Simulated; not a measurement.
# Angle-resolved view of bilayer GaS

How far below the vacuum do the levels of bilayer GaS lie, and where along the normal do they sit?

Calculated with an electronic-structure code; DFT, PBEsol, plane-wave PAW, default files, scalar-relativistic, in the first sound run; inputs show where later runs differ.

Report form: the programs' logs are mostly left out.

## 1. The structure

It takes space group P6_3/mmc (No. 194, hexagonal). The conventional cell has a = 3.585 Å, b = 3.585 Å, c = 15.500 Å, α = 90.00°, β = 90.00°, γ = 120.00°. Ga has 3 S at 2.34 Å and 1 Ga at 2.48 Å nearest. Nearest to S lie 3 Ga at 2.34 Å. Farther neighbours and most contacts between anions are not listed.

As a file:

```cif
data_structure
_symmetry_space_group_name_H-M 'P 1'
_symmetry_Int_Tables_number 1
_cell_length_a 3.5850
_cell_length_b 3.5850
_cell_length_c 15.5000
_cell_angle_alpha 90.000
_cell_angle_beta 90.000
_cell_angle_gamma 120.000
_cell_volume 172.52
loop_
_atom_site_label
_atom_site_type_symbol
_atom_site_fract_x
_atom_site_fract_y
_atom_site_fract_z
_atom_site_occupancy
Ga1 Ga 0.66667 0.33333 0.83000 1
Ga2 Ga 0.33333 0.66667 0.33000 1
Ga3 Ga 0.66667 0.33333 0.67000 1
Ga4 Ga 0.33333 0.66667 0.17000 1
S5 S 0.66667 0.33333 0.40000 1
S6 S 0.33333 0.66667 0.90000 1
S7 S 0.66667 0.33333 0.10000 1
S8 S 0.33333 0.66667 0.60000 1
```

## 2. The crystal that the slab is cut from

The crystal itself, as given and without relaxation, is the reference for what the surface changes.

The input, input.yaml:

```yaml
crystal:
  lattice:
    - [3.585, 0.0, 0.0]
    - [-1.7925, 3.1047010726, 0.0]
    - [0.0, 0.0, 15.5]
  atoms:
    - { symbol: Ga, position: [0.6666666667, 0.3333333333, 0.83] }
    - { symbol: Ga, position: [0.3333333333, 0.6666666667, 0.33] }
    - { symbol: Ga, position: [0.6666666667, 0.3333333333, 0.67] }
    - { symbol: Ga, position: [0.3333333333, 0.6666666667, 0.17] }
    - { symbol: S, position: [0.6666666667, 0.3333333333, 0.4] }
    - { symbol: S, position: [0.3333333333, 0.6666666667, 0.9] }
    - { symbol: S, position: [0.6666666667, 0.3333333333, 0.1] }
    - { symbol: S, position: [0.3333333333, 0.6666666667, 0.6] }
kpoints:
  mp_grid: { grid: [12, 12, 2] }
scf:
  occupations: { method: fermi_dirac, width: 0.02 }
  n_extra_bands: 12
hamiltonian:
  xc: pbesol
  pseudopotentials: { kind: paw }
output:
  forces: true
  stress: true
  efg: { contact_densities: true }
  dos:
    projected: true
    de: 0.05
    e_range: [-30, 12]
    nscf_kmesh: { grid: [12, 12, 4] }
```

Started as:

```sh
> dft run input.yaml --threads 4 --pin off --max-ram 10240MiB --backend cpu --events-out ev --progress --plain --runs-dir out
```

Run time: 12 s. Hardware: 4 threads of Arm Neoverse V1, shared host; peak memory 0.69 GiB; 44 s of CPU time.

Numbers from this step:

| Quantity | Value |
| --- | --- |
| free energy | -18517.6306 eV |
| Fermi energy | 6.984 eV |
| symmetry operations | 24 |
| pressure | -0.8528 GPa |
| gap on the k-mesh | 1.463 eV |
| zero of energy | valence-band maximum |
| share of occupied states in no projected shell | 0.0032 of the occupied states in the window |

Recipe: projected DOS times atomic cross section and asymmetry factor (linear light, 10° from the polarisation), occupied states only, Fermi edge at 300 K, a Lorentzian width of 0.1 eV growing by 0.05 eV per eV of binding energy, and a resolution of 0.1 eV. Curves are cut 10 eV under the photon energy, above any shell that the free atom's threshold puts out of reach, or at the lower edge of the window: 11.2 eV at 21.2 eV, 16.6 eV at 60 eV, 16.6 eV at 400 eV, 16.6 eV at 1486.7 eV and 16.6 eV at 5950 eV. Matrix elements of the solid and inelastic losses aren't modelled, nor non-dipole terms, which matter above 3 keV.

How the area divides among the shells (%):

```csv
shell,21.2 eV,60 eV,400 eV,1486.7 eV,5950 eV
Ga 4s,0.2,1.9,0.9,4.9,25.8
Ga 4p,9.4,0.2,0.6,2.4,4.3
Ga 3d,0.0,73.2,90.1,74.7,27.4
S 3s,0.0,9.1,3.2,12.0,38.5
S 3p,90.5,15.6,5.2,6.0,4.0
```

## 3. Relaxation

System of this step: GaS. The cell holds 8 atoms: 4 S and 4 Ga. Its edges and angles: a = 3.585 Å, b = 3.585 Å, c = 27.400 Å, α = 90.0°, β = 90.0°, γ = 120.0°. It derives from GaS. How the cell was made: sheets cut from a layered crystal; 2 sheets. Regions: L1, 1 atom (1 S); L2, 1 atom (1 Ga); L3, 1 atom (1 Ga); rest, 5 atoms (3 S and 2 Ga). Vacuum lies along c.

The cut or typed positions aren't at rest, and spectra shift with geometry, so the relaxation comes first. A dispersion term is on, which sets the spacing of the sheets.

The input, input.yaml:

```yaml
crystal:
  lattice:
    - [3.585, 0.0, 0.0]
    - [-1.7925, 3.104701073, 0.0]
    - [0.0, 0.0, 27.4]
  atoms:
    - { symbol: S, position: [0.333333333, 0.666666667, 0.726277372] }
    - { symbol: Ga, position: [0.666666667, 0.333333333, 0.686678832] }
    - { symbol: Ga, position: [0.666666667, 0.333333333, 0.596167883] }
    - { symbol: S, position: [0.333333333, 0.666666667, 0.556569343] }
    - { symbol: S, position: [0.666666667, 0.333333333, 0.443430657] }
    - { symbol: Ga, position: [0.333333333, 0.666666667, 0.403832117] }
    - { symbol: Ga, position: [0.333333333, 0.666666667, 0.313321168] }
    - { symbol: S, position: [0.666666667, 0.333333333, 0.273722628] }
kpoints:
  mp_grid: { grid: [6, 6, 1] }
scf:
  occupations: { method: fermi_dirac, width: 0.02 }
  n_extra_bands: 8
hamiltonian:
  xc: pbesol
  pseudopotentials: { kind: paw }
  dispersion: d3bj
output:
  forces: true
  write_potential: true
  volumetric_format: []
relax:
  f_tol: 0.03
  max_steps: 45
```

It took 6.5 s on 4 threads; peak memory 0.7 GiB; 23 s of CPU time.

Step by step:

```csv
step,energy less that of the first step (eV),largest force component (eV/Å)
1,0.0000,0.2465
2,-0.0328,0.0796
3,-0.0332,0.0397
4,-0.0344,0.0073
```

Forces are held to the 12 operations that the run works with; a distortion that breaks them can't arise in this run.

The atoms that moved most (Å):

```
atom     dx     dy      dz  length
  S8  0.000  0.000   0.174   0.174
  S1  0.000  0.000  -0.174   0.174
 Ga2  0.000  0.000  -0.162   0.162
 Ga7  0.000  0.000   0.162   0.162
 Ga6  0.000  0.000   0.107   0.107
 Ga3  0.000  0.000  -0.107   0.107
  S4  0.000  0.000  -0.090   0.090
  S5  0.000  0.000   0.090   0.090
```

A gap read on the k-mesh alone can miss the band edges.

This step gave:

```yaml
free_energy: -18519.2793 eV
fermi_energy: 1.746 eV
symmetry_operations: 12
gap_on_the_k_mesh: 1.864 eV
ionisation_potential_upper_face: 5.856 eV
upper_vacuum_level_less_the_lowest_empty_level_kohn_sham_affinity: 3.992 eV
ionisation_potential_lower_face: 5.856 eV
```

The relaxation ends 4.3 meV an atom lower, with a largest force component of 0.0073 eV/Å.

## 4. Layer-resolved bands, DOS and potential

The main run: bands along the zone's path, each state's share in the top and middle regions, the DOS and the planar potential.

The input, input.yaml:

```yaml
crystal:
  lattice:
    - [3.5850000002, 0.0, 0.0]
    - [-1.7925000001, 3.1047010728, 0.0]
    - [0.0, 0.0, 27.4]
  atoms:
    - { symbol: S, position: [0.3333333333, 0.6666666667, 0.7199169152] }
    - { symbol: Ga, position: [0.6666666667, 0.3333333333, 0.6807583951] }
    - { symbol: Ga, position: [0.6666666667, 0.3333333333, 0.5922614007] }
    - { symbol: S, position: [0.3333333333, 0.6666666667, 0.5532879414] }
    - { symbol: S, position: [0.6666666667, 0.3333333333, 0.4467120586] }
    - { symbol: Ga, position: [0.3333333333, 0.6666666667, 0.4077385993] }
    - { symbol: Ga, position: [0.3333333333, 0.6666666667, 0.3192416049] }
    - { symbol: S, position: [0.6666666667, 0.3333333333, 0.2800830848] }
kpoints:
  mp_grid: { grid: [12, 12, 1] }
scf:
  occupations: { method: fermi_dirac, width: 0.02 }
  n_extra_bands: 11
hamiltonian:
  xc: pbesol
  pseudopotentials: { kind: paw }
output:
  forces: true
  write_potential: true
  volumetric_format: []
  efg: { contact_densities: true }
  dos:
    projected: true
    de: 0.05
    e_range: [-30, 12]
    method: { smearing: { sigma: 0.12, scheme: gaussian } }
  eigenstates:
    kpoints:
      - [0.33333333, 0.33333333, 0.0]
      - [0.31666667, 0.31666667, 0.0]
      - [0.3, 0.3, 0.0]
      - [0.28333333, 0.28333333, 0.0]
      - [0.26666667, 0.26666667, 0.0]
      - [0.25, 0.25, 0.0]
      # [... 40 more points ...]
      - [0.36666667, 0.26666667, 0.0]
      - [0.35, 0.3, 0.0]
    e_range: [-8.0, 6.0]
    unfold:
      supercell_matrix: [[1, 0, 0], [0, 1, 0], [0, 0, 1]]
      layers:
        axis: 3
        edges: [0.134097, 0.36349, 0.416592, 0.583408, 0.636509, 0.865902]
```

The job ended after 14 s (4 threads; peak memory 0.9 GiB; 54 s of CPU time).

Numbers from this step:

- free energy: -18517.6125 eV
- Fermi energy: 1.772 eV
- gap on the k-mesh: 1.835 eV
- share of occupied states in no projected shell: 0.0034 of the occupied states in the window
- ionisation potential, upper face: 5.828 eV
- upper vacuum level less the lowest empty level (Kohn–Sham affinity): 3.993 eV
- ionisation potential, lower face: 5.828 eV

A(k,E), total over k along the path and E. Zero: valence-band maximum.

Ten even steps from '_' (0.0 eV⁻¹) to '@' (9.8 eV⁻¹), each cell a mean:
```
......________..::------==----==**++++==::______..====......
----::::::::------::----::::----..____::==++==--==++==------
______::::::..__..==..________..__________..::--::__________
------::--==++**++::::::..::----==--________________..::----
____..----..______..::......::::::--==--::..____..::::..____
::::..________________::::::..______..------======--::::::::
________________________________________....::::..__________
____________________________________________________________
____________________________________________________________
________________..................__________________________
__________..----........__........::--..____________________
______::--..________..++@@**::________..::..________________
----::..________--++%%@@++@@@@**++--..____..--::------------
------::....--**++====______--==--++**##++========----------
::::......==++::::--__________::::..__::==++******==::..::--
__..::::====..::::__..........__::::..______......--==....__
__..--++++::::..::::....____..::::::::::..::::....------..__
--==--..__....::..____..__..____..::......__________..--==--
--..______..::______________________::__________________..--
________..::__________________________::..__________________
::::::--..____......__________......____..::__________....::
....__..----::..::::::------::::::::::--::__::::::--::::....
```
Columns: k along the path (Å⁻¹) from 0 to 2.76; rows upwards: E (eV) from -6.78 to 5.27.

A(k,E), top over k along the path and E. Zero: valence-band maximum.

Ten even steps from '_' (0.01 eV⁻¹) to '@' (2.72 eV⁻¹), each cell a mean:
```
......________..::------==------++++++==..______..--==......
::::::::::::----::..::::::::::::______::==++==--==++--::--::
______..::....__..--..________..__________....::..__________
--::::::::--++++==::::::..::::::==::________________..::::--
____..::::..______..::........::..--==::....____..::::..____
::::..________________::::::..______..::----====----::::::::
________________________________________........____________
____________________________________________________________
____________________________________________________________
________________..................__________________________
__________..::::......______......::::..____________________
______::::..________..++@@**::________..::..________________
::::::..________--++%%%%--##%%**++--______..--::::------::::
----::......::**==----______::==::==++##++==----------------
::::....::==++::----__________::--..__::--++******==::::::::
____..::++--::--..__..........__..--::..____......----..____
____--++--::::__......______........::::..::......::----..__
--==--..______::..______________..::..________________--==--
::..________::______________________::__________________..::
________....__________________________::..__________________
....::--..____......____________....____..::__________......
....____::::......::::::::::::::....::::..__::::::--::::....
```
Columns: k along the path (Å⁻¹) from 0 to 2.76; rows upwards: E (eV) from -6.78 to 5.27.

A(k,E), middle over k along the path and E. Zero: valence-band maximum.

Ten even steps from '0' (0.01 eV⁻¹) to '9' (4.59 eV⁻¹), each cell a mean:
```
111000011111221233321000012111
111000112111111100012322332111
000111101210000000000012100000
221122333222122232000000001122
000110000121111212321100011000
110000000001221000112222221111
000000000000000000000111000000
000000000000000000000000000000
000000000000000000000000000000
000000001111111110000000000000
000001221110000112200000000000
000111000014641000011100000000
111000002579698642000111111111
122211255330003334554333333211
210012421200000210024455531112
011133112010001021000000123100
002441222110001112110111123210
233101121000000012111000001332
320000200000000000200000000023
000011000000000000021000000000
112210000000000000001100000011
110011100111111100111022222111
```
Columns: k along the path (Å⁻¹) from 0 to 2.76; rows upwards: E (eV) from -6.78 to 5.27.

Peaks of A(k,E) at the labelled points: for each region the eleven nearest the zero at most, each over 6 % of that point's highest, and the highest may be left out; weight and spread sum the levels within three half widths or 0.3 eV, so near peaks share levels. Peaks of the spectral function, the first 40 of 99 rows:

| point | weight on | E (eV) | A (1/eV) | weight near the peak | rms spread of levels (eV) |
| --- | --- | --- | --- | --- | --- |
| K | total | -4.84 | 7.041 | 2 | 0.079 |
| K | total | -4.68 | 7.23 | 2 | 0.079 |
| K | total | -4.38 | 7.313 | 3 | 0.185 |
| K | total | -4.24 | 7.139 | 2 | 0.073 |
| K | total | -2.78 | 12.52 | 2 | 0 |
| K | total | -2.16 | 12.67 | 2 | 0 |
| K | total | -1.68 | 12.89 | 2 | 0 |
| K | total | 2.04 | 6.322 | 1 | 0 |
| K | total | 2.38 | 6.462 | 1 | 0 |
| K | total | 3.54 | 12.73 | 2 | 0 |
| K | total | 4.6 | 12.91 | 2 | 0 |
| K | top | -4.84 | 1.055 | 0.43 | 0.073 |
| K | top | -4.68 | 2.053 | 0.43 | 0.073 |
| K | top | -4.38 | 2.533 | 0.866 | 0.176 |
| K | top | -4.24 | 1.577 | 0.569 | 0.07 |
| K | top | -2.78 | 2.356 | 0.374 | 0 |
| K | top | -2.16 | 4.282 | 0.681 | 0 |
| K | top | -1.68 | 2.912 | 0.449 | 0 |
| K | top | 2.04 | 1.366 | 0.215 | 0 |
| K | top | 2.38 | 1.776 | 0.276 | 0 |
| K | top | 3.54 | 3.144 | 0.494 | 0 |
| K | top | 4.6 | 3.251 | 0.503 | 0 |
| K | middle | -4.84 | 3.767 | 0.849 | 0.075 |
| K | middle | -4.68 | 2.244 | 0.849 | 0.075 |
| K | middle | -4.38 | 1.866 | 0.987 | 0.189 |
| K | middle | -4.24 | 3.181 | 0.7 | 0.069 |
| K | middle | -2.78 | 5.054 | 0.81 | 0 |
| K | middle | -2.16 | 2.674 | 0.417 | 0 |
| K | middle | -1.68 | 3.749 | 0.583 | 0 |
| K | middle | 2.04 | 1.416 | 0.225 | 0 |
| K | middle | 2.38 | 1.003 | 0.153 | 0 |
| K | middle | 3.54 | 3.601 | 0.566 | 0 |
| K | middle | 4.6 | 2.488 | 0.382 | 0 |
| Γ | total | -4.12 | 6.196 | 1 | 0 |
| Γ | total | -3.38 | 6.409 | 1 | 0 |
| Γ | total | -1.42 | 16.14 | 8 | 0.085 |
| Γ | total | -1.24 | 25.38 | 8 | 0.085 |
| Γ | total | -0.86 | 6.967 | 1 | 0 |
| Γ | total | -0.04 | 6.381 | 1 | 0 |
| Γ | total | 2.02 | 6.421 | 1 | 0 |

The DOS has structure finer than the step of the table below, so its rows give means over 1 eV, whole bins alone (the curve runs from -16.8 to 5.45 eV). Peaks (eV: height): total -14.5: 81.4; S 3p -6.4: 2.81, -4.1: 4.29, -2.2: 7.42, -0.7: 2.51; Ga 4p -4.1: 1.74, 2.5: 2.64, 4.6: 4.11, 5.2: 6.15; S 3s -14.8: 2.64, -12.1: 4.95, -6.4: 0.764; Ga 4s -7.2: 2.37, -6.4: 2.80, -4.1: 0.477, 3.3: 2.57.

The DOS by E, zero at the valence-band maximum; means over each step; values in states/eV/cell:

```csv
E (eV),total,S 3p,Ga 4p,S 3s,Ga 4s,Ga 3d
-16,0,0,0,0,0,0
-15,20.6,0.0945,0.185,0.801,0.0669,19.4
-14,20.0,0.0686,0.0925,0.326,0.150,19.3
-13,3.05,0.0616,0.556,1.62,0.364,0.440
-12,4.42,0.0415,0.772,2.82,0.175,0.598
-11,0.00136,0,2.1e-4,9.5e-4,5.3e-6,1.9e-4
-10,0,0,0,0,0,0
-9,0,0,0,0,0,0
-8,0.0250,0.00995,0.00160,3.1e-4,0.0128,1.1e-4
-7,2.90,1.03,0.252,0.173,1.41,0.0154
-6,3.40,1.39,0.566,0.278,1.12,0.0166
-5,0.994,0.538,0.147,0.0857,0.206,0.00719
-4,4.57,2.79,1.20,0.182,0.331,0.0254
-3,5.84,4.24,1.24,0.111,0.158,0.0400
-2,6.66,5.12,1.16,0.106,0.169,0.0463
-1,2.93,1.84,0.761,0.0308,0.237,0.0152
0,0.685,0.485,0.125,0.00611,0.0507,0.00343
1,0,9.9e-6,2.2e-5,5.7e-6,0,0
2,1.84,0.518,0.775,0.146,0.235,0.00785
3,5.18,1.56,1.39,0.296,1.53,0.0114
4,2.83,0.548,1.19,0.155,0.484,0.00404
```

Simulated valence spectra by photon energy, shown to 13 eV, since a deeper line would dwarf them at some energies; the 100 % can be that line's tail at the edge; this run's widths, added to any smearing of the DOS itself: Gaussian 0.3 eV, Lorentzian 0.2 eV plus 0.03 an eV of depth. Intensity against binding energy, zero at the valence-band maximum; values in % of the maximum within 13 eV:

| binding energy (eV) | 21.2 eV | 150 eV | 1486.7 eV | 5414.7 eV |
| --- | --- | --- | --- | --- |
| -1.0 | 1.37 | 1.21 | 1.27 | 0.937 |
| -0.5 | 2.58 | 1.65 | 1.87 | 1.49 |
| 0.0 | 11.5 | 4.55 | 5.97 | 5.39 |
| 0.5 | 26.5 | 9.40 | 13.1 | 12.7 |
| 1.0 | 31.2 | 11.0 | 16.2 | 16.3 |
| 1.5 | 55.1 | 18.9 | 26.4 | 24.3 |
| 2.0 | 86.5 | 29.2 | 37.4 | 29.4 |
| 2.5 | 94.6 | 32.4 | 40.5 | 31.4 |
| 3.0 | 75.1 | 25.8 | 34.0 | 28.1 |
| 3.5 | 57.3 | 20.2 | 29.5 | 28.3 |
| 4.0 | 52.9 | 18.9 | 29.7 | 30.9 |
| 4.5 | 25.5 | 10.5 | 16.7 | 18.8 |
| 5.0 | 13.6 | 7.28 | 12.0 | 15.6 |
| 5.5 | 13.4 | 7.67 | 13.4 | 19.0 |
| 6.0 | 22.3 | 11.8 | 24.5 | 39.0 |
| 6.5 | 27.4 | 15.1 | 35.6 | 61.0 |
| 7.0 | 17.9 | 11.6 | 26.2 | 46.7 |
| 7.5 | 8.58 | 7.65 | 13.8 | 22.3 |
| 8.0 | 2.46 | 5.51 | 6.42 | 6.94 |
| 8.5 | 1.29 | 5.80 | 5.67 | 4.55 |
| 9.0 | 0.857 | 6.67 | 6.10 | 4.18 |
| 9.5 | 0.632 | 8.00 | 7.15 | 4.56 |
| 10.0 | 0.493 | 9.96 | 8.93 | 5.64 |
| 10.5 | 0.400 | 13.0 | 12.0 | 7.95 |
| 11.0 | - | 18.3 | 18.2 | 13.7 |
| 11.5 | - | 32.0 | 38.0 | 35.9 |
| 12.0 | - | 62.2 | 85.5 | 92.1 |
| 12.5 | - | 76.1 | 93.0 | 90.9 |

Maxima picked by a test of local sharpness, so broad peaks and shoulders can be missing; peaks within 0.45 eV of a curve's cut are left out. Valence peaks, by row:

| photon energy (eV) | binding energy (eV) | height (% of the maximum within 13 eV) | main shell | its share (%) |
| --- | --- | --- | --- | --- |
| 21.2 | 6.326 | 30.27 | S 3p | 87 |
| 21.2 | 2.276 | 100 | S 3p | 93.92 |
| 21.2 | 0.6764 | 31.24 | S 3p | 90.22 |
| 150 | 14.48 | 1291 | Ga 3d | 99.71 |
| 150 | 6.376 | 15.91 | S 3p | 50.61 |
| 150 | 2.276 | 33.89 | S 3p | 85.7 |
| 1487 | 14.48 | 946.3 | Ga 3d | 98.48 |
| 1487 | 12.28 | 94.6 | S 3s | 48.28 |
| 1487 | 6.376 | 37.35 | Ga 4s | 43.23 |
| 1487 | 3.876 | 30.18 | S 3p | 53.07 |
| 1487 | 2.276 | 42.44 | S 3p | 73 |
| 5415 | 14.53 | 308.6 | Ga 3d | 91.92 |
| 5415 | 12.18 | 100 | S 3s | 77.26 |
| 5415 | 6.376 | 63.4 | Ga 4s | 67.29 |
| 5415 | 3.976 | 31.12 | Ga 4s | 31.5 |
| 5415 | 2.276 | 32.47 | S 3p | 53.25 |

(Continued in part 2 of 2.)

[Logs are printed without paths, hosts, clocks, repeated set-up lines and the standing remarks that a program may print on its own settings, such as how far it seeks lower states.]

[Hosts, paths, dates, database ids (printed as entryN), source tags and the programs' standing remarks are cut or masked in the printed files.]

[Maps of the electrostatic potential energy from the program leave out the sawtooth potential of an applied field or a dipole correction, so their vacuum need not be flat; work functions include it.]
